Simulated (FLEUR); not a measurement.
# EuZn2As2: parallel and opposed starts

Aim: find out whether EuZn2As2 carries moments, and which collinear order costs least.

Calculated with FLEUR MaX-R8.1; PBE with U = 6 eV on Eu f; all-electron FLAPW, Dirac cores, scalar-relativistic bands.

**What experiment says.**

For EuZn2As2, trigonal (single crystal from Sn flux, 2 K), “Canted antiferromagnetic order in EuZn2As2 single crystals” (2022, pmc:9427830) gives, by VSM magnetization: moment (saturation moment per Eu) 7 μB [field-saturated moment, given as a rounded value matching the Eu2+ expectation].

Report form: the programs' logs are mostly left out.

## Step 1: Set-up

It takes space group P-3m1 (No. 164, trigonal). Conventional cell: a = 4.207 Å, b = 4.207 Å, c = 7.088 Å, α = 90.00°, β = 90.00°, γ = 120.00°. Eu has 6 As at 3.08 Å nearest. Zn has 4 As at 2.53 to 2.59 Å nearest. As has 4 Zn at 2.53 to 2.59 Å and 3 Eu at 3.08 Å nearest. Farther neighbours are not listed.

As a file:

```xyz
5
Lattice="4.2070 0.0000 0.0000 -2.1035 3.6434 0.0000 0.0000 0.0000 7.0876" Properties=species:S:1:pos:R:3 pbc="T T T"
Eu    0.0000    0.0000    0.0000
Zn    2.1035    1.2145    2.6047
Zn    0.0000    2.4289    4.4829
As    2.1035    1.2145    5.1956
As    0.0000    2.4289    1.8920
```

The cell comes from a database of computed structures and need not be the stable phase.

## Step 2: Run 1 (ferro +)

The parallel start is the test of whether parallel moments hold. The U counters the self-interaction that shrinks the moments of a localised shell.

The file n_mmp_mat seeds the f occupations with whole cubic orbitals by Hund's first rule, so that the U acts from the first pass. inpgen writes inp.xml from crystal.txt; cutoffs, mixing, functional, smearing and local orbitals are then set in the file. The k list default-1 (kpts.xml, not shown) is a Γ-centred 10×10×6 mesh; where the ranks do not divide the number of points, some are split in two of half the weight.

inp.xml

```
<?xml version="1.0" encoding="UTF-8" standalone="no"?>
<fleurInput fleurInputVersion="0.39">
   <comment>
      EuZn2As2
   </comment>
   <calculationSetup>
      <cutoffs Kmax="3.6" Gmax="10.8" GmaxXC="10.8" numbands="0"/>
      <scfLoop itmax="120" minDistance="0.0001" maxIterBroyd="15" imix="Anderson" alpha="0.05" precondParam="0.0" spinf="2.0" sdNocoIR="T"/>
      <coreElectrons ctail="T" frcor="F" kcrel="0" coretail_lmax="0"/>
      <xcFunctional name="pbe" relativisticCorrections="F"/>
      <magnetism jspins="2"/>
      <soc l_soc="F" theta="0.0" phi="0.0" spav="F"/>
      <expertModes spex="0" secvar="F"/>
      <geometryOptimization l_f="F" forcealpha="1.0" forcemix="BFGS" epsdisp="0.00001" epsforce="0.00001"/>
      <ldaU l_linMix="F" mixParam="0.05" spinf="1.0"/>
   </calculationSetup>
   <cell>
      <bzIntegration valenceElectrons="71.0" mode="hist" fermiSmearingEnergy="0.0055124">
         <kPointListSelection listName="default-1"/>
         <xi:include xmlns:xi="http://www.w3.org/2001/XInclude" href="kpts.xml"> </xi:include>
      </bzIntegration>
      <xi:include xmlns:xi="http://www.w3.org/2001/XInclude" href="sym.xml"> </xi:include>
      <bulkLattice scale="1.0">
         <bravaisMatrix>
            <row-1>    7.9500911685590090    -0.0000000000377945     0.0000000000000000</row-1>
            <row-2>   -3.9750455842606076     6.8849809143768255     0.0000000000000000</row-2>
            <row-3>    0.0000000000000000     0.0000000000000000    13.3936180668266296</row-3>
         </bravaisMatrix>
      </bulkLattice>
   </cell>
   <atomSpecies>
      <species name="Europium (7.001" element="Eu" atomicNumber="63">
         <mtSphere radius="2.8" gridPoints="925" logIncrement="0.014"/>
         <atomicCutoffs lmax="10" lnonsphr="8"/>
         <electronConfig flipSpins="F">
            <coreConfig>(1s1/2) (2s1/2) (2p1/2) (2p3/2) (3s1/2) (3p1/2) (3p3/2) (4s1/2) (3d3/2) (3d5/2) (4p1/2) (4p3/2) (4d3/2) (4d5/2)</coreConfig>
            <valenceConfig>(5s1/2) (5p1/2) (5p3/2) (6s1/2) (4f5/2) (4f7/2)</valenceConfig>
            <stateOccupation state="(4f5/2)" spinUp="3.0" spinDown="0.0"/>
            <stateOccupation state="(4f7/2)" spinUp="4.0" spinDown="0.0"/>
         </electronConfig>
         <energyParameters s="6" p="6" d="5" f="4"/>
         <ldaU l="3" U="6.0" J="0.0" l_amf="F"/>
         <lo type="SCLO" l="0" n="5" eDeriv="0"/>
         <lo type="SCLO" l="1" n="5" eDeriv="0"/>
      </species>
      <species name="Zinc (Zn)" element="Zn" atomicNumber="30">
         <mtSphere radius="2.33" gridPoints="771" logIncrement="0.016"/>
         <atomicCutoffs lmax="8" lnonsphr="6"/>
         <electronConfig flipSpins="F">
            <coreConfig>(1s1/2) (2s1/2) (2p1/2) (2p3/2) (3s1/2) (3p1/2) (3p3/2)</coreConfig>
            <valenceConfig>(4s1/2) (3d3/2) (3d5/2)</valenceConfig>
         </electronConfig>
         <energyParameters s="4" p="4" d="3" f="4"/>
      </species>
      <species name="Arsenic (As)" element="As" atomicNumber="33">
         <mtSphere radius="2.33" gridPoints="771" logIncrement="0.016"/>
         <atomicCutoffs lmax="8" lnonsphr="6"/>
         <electronConfig flipSpins="F">
            <coreConfig>(1s1/2) (2s1/2) (2p1/2) (2p3/2) (3s1/2) (3p1/2) (3p3/2)</coreConfig>
            <valenceConfig>(4s1/2) (3d3/2) (3d5/2) (4p1/2) (4p3/2)</valenceConfig>
            <stateOccupation state="(4p1/2)" spinUp="0.500000" spinDown="0.500000"/>
            <stateOccupation state="(4p3/2)" spinUp="1.000000" spinDown="1.000000"/>
         </electronConfig>
         <energyParameters s="4" p="4" d="3" f="4"/>
      </species>
   </atomSpecies>
   <atomGroups>
      <atomGroup species="Europium (7.001">
         <relPos label="                   1">.0000000000 .0000000000 .0000000000</relPos>
         <force calculate="T" relaxXYZ="TTT"/>
      </atomGroup>
      <atomGroup species="Zinc (Zn)">
         <relPos label="                   2">-1.000/3.000 1.000/3.000 .3675067300</relPos>
         <relPos label="                   3">1.000/3.000 -1.000/3.000 -.3675067300</relPos>
         <force calculate="T" relaxXYZ="TTT"/>
      </atomGroup>
      <atomGroup species="Arsenic (As)">
         <relPos label="                   4">-1.000/3.000 1.000/3.000 -.2669468700</relPos>
         <relPos label="                   5">1.000/3.000 -1.000/3.000 .2669468700</relPos>
         <force calculate="T" relaxXYZ="TTT"/>
      </atomGroup>
   </atomGroups>
   <output dos="F" band="F" slice="F">
      <bandDOS minEnergy="-.5*Htr" maxEnergy="0.5*Htr" sigma="0.015" storeEVData="T"/>
      <plotting iplot="0" polar="F">
         <plot TwoD="T" vec1="  1.0  0.0  0.0" vec2="  0.0  1.0  0.0" vec3="  0.0  0.0  1.0" zero="  0.0  0.0  0.0" file="plot"/>
      </plotting>
      <moessbauerParams electricFieldGradient="F" isomerShift="F" coreHyperfine="F" valenceHyperfine="F"/>
   </output>
</fleurInput>
```

crystal.txt

```
EuZn2As2
&input film=F cartesian=F /
4.20700707106  -0.00000000002  0.00000000000
-2.10350353552  3.64337499744  0.00000000000
0.00000000000  0.00000000000  7.08759745260
1.8897261246
1.0 1.0 1.0

5
63 0.00000000000  0.00000000000  0.00000000000 : 7.001
30 0.66666666667  0.33333333333  0.36750673000
30 0.33333333333  0.66666666667  0.63249327000
33 0.66666666667  0.33333333333  0.73305313000
33 0.33333333333  0.66666666667  0.26694687000

&kpt div1=10 div2=10 div3=6 gamma=T /
```

Run with:

```sh
OMP_NUM_THREADS=1 inpgen -f crystal.txt > inpgen.log  # inp.xml is then edited as shown
OMP_NUM_THREADS=1 mpirun -n 4 fleur_MPI > fleur.log
```

Run time: 2.1 min. Hardware: 4 MPI ranks of Arm Neoverse V1, shared host; peak memory 0.37 GiB; 8.3 min of CPU time.

Spin moment in the muffin-tin sphere by atom:

| atom | spin moment in the muffin-tin sphere (μB) |
| --- | --- |
| Eu1 | 6.96 |
| Zn2 | -0.01 |
| Zn3 | -0.01 |
| As4 | -0.03 |
| As5 | -0.03 |

Numbers from this step:

| Quantity | Value |
| --- | --- |
| free energy | -516118.7853 eV |
| program's band gap on this mesh (in a metal only a level spacing) | 0.2745 eV |
| magnetization | 6.998 μB |
| final state | ferromagnetic |

After 19 cycles the largest moment stands at 6.96 μB.

## Step 3: Order 2, typed as antiferro q=(0,1/2,0) +-

Another pattern of signs weighs the neighbour shells otherwise.

This order needs a doubled cell of 10 atoms. The mesh is halved along the doubled vector, so that both cells sample the same points. The k list default-1 (kpts.xml, not shown) is a Γ-centred 10×5×6 mesh.

inp.xml: that of step 2 with these lines changed.

```diff
@@ -17,3 +17,3 @@
    <cell>
-      <bzIntegration valenceElectrons="71.0" mode="hist" fermiSmearingEnergy="0.0055124">
+      <bzIntegration valenceElectrons="142.0" mode="hist" fermiSmearingEnergy="0.0055124">
          <kPointListSelection listName="default-1"/>
@@ -24,4 +24,4 @@
          <bravaisMatrix>
-            <row-1>    7.9500911685590090    -0.0000000000377945     0.0000000000000000</row-1>
-            <row-2>   -3.9750455842606076     6.8849809143768255     0.0000000000000000</row-2>
+            <row-1>    7.9500911686345983    -0.0000000000566918     0.0000000000000000</row-1>
+            <row-2>   -7.9500911685212152    13.7699618286591647     0.0000000000000000</row-2>
             <row-3>    0.0000000000000000     0.0000000000000000    13.3936180668266296</row-3>
@@ -39,2 +39,16 @@
             <stateOccupation state="(4f7/2)" spinUp="4.0" spinDown="0.0"/>
+         </electronConfig>
+         <energyParameters s="6" p="6" d="5" f="4"/>
+         <ldaU l="3" U="6.0" J="0.0" l_amf="F"/>
+         <lo type="SCLO" l="0" n="5" eDeriv="0"/>
+         <lo type="SCLO" l="1" n="5" eDeriv="0"/>
+      </species>
+      <species name="Europium (-7.001" element="Eu" atomicNumber="63">
+         <mtSphere radius="2.8" gridPoints="925" logIncrement="0.014"/>
+         <atomicCutoffs lmax="10" lnonsphr="8"/>
+         <electronConfig flipSpins="F">
+            <coreConfig>(1s1/2) (2s1/2) (2p1/2) (2p3/2) (3s1/2) (3p1/2) (3p3/2) (4s1/2) (3d3/2) (3d5/2) (4p1/2) (4p3/2) (4d3/2) (4d5/2)</coreConfig>
+            <valenceConfig>(5s1/2) (5p1/2) (5p3/2) (6s1/2) (4f5/2) (4f7/2)</valenceConfig>
+            <stateOccupation state="(4f5/2)" spinUp="0.0" spinDown="3.0"/>
+            <stateOccupation state="(4f7/2)" spinUp="0.0" spinDown="4.0"/>
          </electronConfig>
@@ -71,5 +85,14 @@
       </atomGroup>
+      <atomGroup species="Europium (-7.001">
+         <relPos label="                   2">.0000000000 1.000/2.000 .0000000000</relPos>
+         <force calculate="T" relaxXYZ="TTT"/>
+      </atomGroup>
       <atomGroup species="Zinc (Zn)">
-         <relPos label="                   2">-1.000/3.000 1.000/3.000 .3675067300</relPos>
-         <relPos label="                   3">1.000/3.000 -1.000/3.000 -.3675067300</relPos>
+         <relPos label="                   3">-1.000/3.000 1.000/6.000 .3675067300</relPos>
+         <relPos label="                   6">1.000/3.000 -1.000/6.000 -.3675067300</relPos>
+         <force calculate="T" relaxXYZ="TTT"/>
+      </atomGroup>
+      <atomGroup species="Zinc (Zn)">
+         <relPos label="                   4">-1.000/3.000 -1.000/3.000 .3675067300</relPos>
+         <relPos label="                   5">1.000/3.000 1.000/3.000 -.3675067300</relPos>
          <force calculate="T" relaxXYZ="TTT"/>
@@ -77,4 +100,9 @@
       <atomGroup species="Arsenic (As)">
-         <relPos label="                   4">-1.000/3.000 1.000/3.000 -.2669468700</relPos>
-         <relPos label="                   5">1.000/3.000 -1.000/3.000 .2669468700</relPos>
+         <relPos label="                   7">-1.000/3.000 1.000/6.000 -.2669468700</relPos>
+         <relPos label="                  10">1.000/3.000 -1.000/6.000 .2669468700</relPos>
+         <force calculate="T" relaxXYZ="TTT"/>
+      </atomGroup>
+      <atomGroup species="Arsenic (As)">
+         <relPos label="                   8">-1.000/3.000 -1.000/3.000 -.2669468700</relPos>
+         <relPos label="                   9">1.000/3.000 1.000/3.000 .2669468700</relPos>
          <force calculate="T" relaxXYZ="TTT"/>
```

crystal.txt

```
EuZn2As2
&input film=F cartesian=F /
4.20700707110  -0.00000000003  0.00000000000
-4.20700707104  7.28674999483  0.00000000000
0.00000000000  0.00000000000  7.08759745260
1.8897261246
1.0 1.0 1.0

10
63 0.00000000000  0.00000000000  0.00000000000 : 7.001
63 0.00000000000  0.50000000000  0.00000000000 : -7.001
30 0.66666666500  0.16666666500  0.36750673000
30 0.66666666500  0.66666666500  0.36750673000
30 0.33333333500  0.33333333500  0.63249327000
30 0.33333333500  0.83333333500  0.63249327000
33 0.66666666500  0.16666666500  0.73305313000
33 0.66666666500  0.66666666500  0.73305313000
33 0.33333333500  0.33333333500  0.26694687000
33 0.33333333500  0.83333333500  0.26694687000

&kpt div1=10 div2=5 div3=6 gamma=T /
```

The job ended after 29 min (4 MPI ranks; peak memory 1.4 GiB; 1.9 h of CPU time).

Spin moment in the muffin-tin sphere by atom:

| atom | spin moment in the muffin-tin sphere (μB) |
| --- | --- |
| Eu1 | 6.96 |
| Eu2 | -6.96 |
| Zn3 | 0.00 |
| Zn4 | 0.00 |
| Zn5 | 0.00 |
| Zn6 | 0.00 |
| As7 | 0.00 |
| As8 | 0.00 |
| As9 | 0.00 |
| As10 | 0.00 |

Read from the output:

```yaml
free_energy: -1032237.5665 eV
program_s_band_gap_on_this_mesh_in_a_metal_only_a_level_spacing: 0.4177 eV
magnetization: 0 μB
final_state: antiferromagnetic
```

It lies 2.06 meV a seeded atom over the first start, and its largest moment is 6.96 μB against 6.96 μB.

## Step 4: Ranking

Free energies are divided by the number of seeded atoms, so that cells of unlike size compare. Wavevectors q in the names are fractions of the primitive cell's reciprocal vectors.

Orders:

| start | final state | typed order kept | energy over the lowest (meV a seeded atom) | largest sphere moment (μB) | net moment (μB a primitive cell) | mesh matched | CPU time (s) |
| --- | --- | --- | --- | --- | --- | --- | --- |
| ferro + | ferromagnetic | yes | 0 | 6.956 | 6.998 | yes | 499.9 |
| antiferro q=(0,1/2,0) +- | antiferromagnetic | yes | 2.063 | 6.958 | 0 | yes | 6845 |

## Step 5: Spin–orbit coupling, moments along [001]

Spin–orbit coupling ties the spins to the lattice and lets orbital moments form.

A new self-consistent run of the start ferro +, with the moments along z. Here n_mmp_mat seeds f states of whole m by Hund's three rules. The k list default-1 (kpts.xml, not shown) is a Γ-centred 10×10×6 mesh.

inp.xml: that of step 2 with these lines changed.

```diff
@@ -6,3 +6,3 @@
    <calculationSetup>
-      <cutoffs Kmax="3.6" Gmax="10.8" GmaxXC="10.8" numbands="0"/>
+      <cutoffs Kmax="3.6" Gmax="10.8" GmaxXC="10.8" numbands="171"/>
       <scfLoop itmax="120" minDistance="0.0001" maxIterBroyd="15" imix="Anderson" alpha="0.05" precondParam="0.0" spinf="2.0" sdNocoIR="T"/>
@@ -11,3 +11,3 @@
       <magnetism jspins="2"/>
-      <soc l_soc="F" theta="0.0" phi="0.0" spav="F"/>
+      <soc l_soc="T" theta="0.0" phi="0.0" spav="F"/>
       <expertModes spex="0" secvar="F"/>
```

crystal.txt: that of step 2 with these lines changed.

```diff
@@ -15,2 +15,3 @@
 
+&soc 0.0000000 0.0000000 /
 &kpt div1=10 div2=10 div3=6 gamma=T /
```

The job ended after 13 min (4 MPI ranks; peak memory 1.1 GiB; 50 min of CPU time).

Spin moment in the muffin-tin sphere by atom:

| atom | spin moment in the muffin-tin sphere (μB) |
| --- | --- |
| Eu1 | 6.95 |
| Zn2 | -0.01 |
| Zn3 | -0.01 |
| As4 | -0.03 |
| As5 | -0.03 |

This step gave:

```
free energy                                                       : -516119.1307 eV
program's band gap on this mesh (in a metal only a level spacing) : 0.2024 eV
magnetization                                                     : 6.991 μB
final state                                                       : ferromagnetic
orbital moment along the spin                                     : -0.01288 μB
```

Orbital moment in the sphere, along the spin axis by atom:

| atom | orbital moment in the sphere, along the spin axis (μB) |
| --- | --- |
| Eu1 | -0.0129 |
| Zn2 | 0.0001 |
| Zn3 | 0.0001 |
| As4 | 0.0000 |
| As5 | 0.0000 |

## Step 6: Results

```
lowest state found                                                          : ferromagnetic (typed ferro +)
largest site spin moment                                                    : 6.96 μB
next finished state                                                         : antiferromagnetic, 2.06 meV a seeded atom higher
orbital moment on the atom of largest spin, along its spin (spin–orbit run) : -0.0129 μB
spin plus orbital moment                                                    : Eu 6.94 μB
```

The lowest state found is ferromagnetic, reached from the start ferro +, with moments up to 6.96 μB. The two lowest states lie so close that the mesh, the functional or spin–orbit coupling could swap them. The shell is near half filling, where Hund's rules give no orbital moment. This is the lowest of 2 finished starts, no proof of the ground state. The f shell is half filled, so the spin-only picture is fair.

Calculation against experiment:

```
        quantity  measured  PBE with U = 6 eV on Eu f, spin plus orbital
moment (Eu) (μB)         7                                 6.94 (-0.9 %)
```

Measured values from pmc:9427830 (2022).

Verdict: The moment is off by -0.9 %. No cell relaxation is part of this session.

[Logs and program files are shortened in this print: banners, set-up blocks, solver, clock and traceback lines can be left out without a mark of their own.]

[Logs are printed without paths, hosts, clocks, repeated set-up lines and the standing remarks that a program may print on its own settings, such as how far it seeks lower states.]

[Hosts, paths, dates, database ids (printed as entryN), source tags and the programs' standing remarks are cut or masked in the printed files.]

[Where a cell is said to come from a database of computed structures, the database is the Materials Project.]
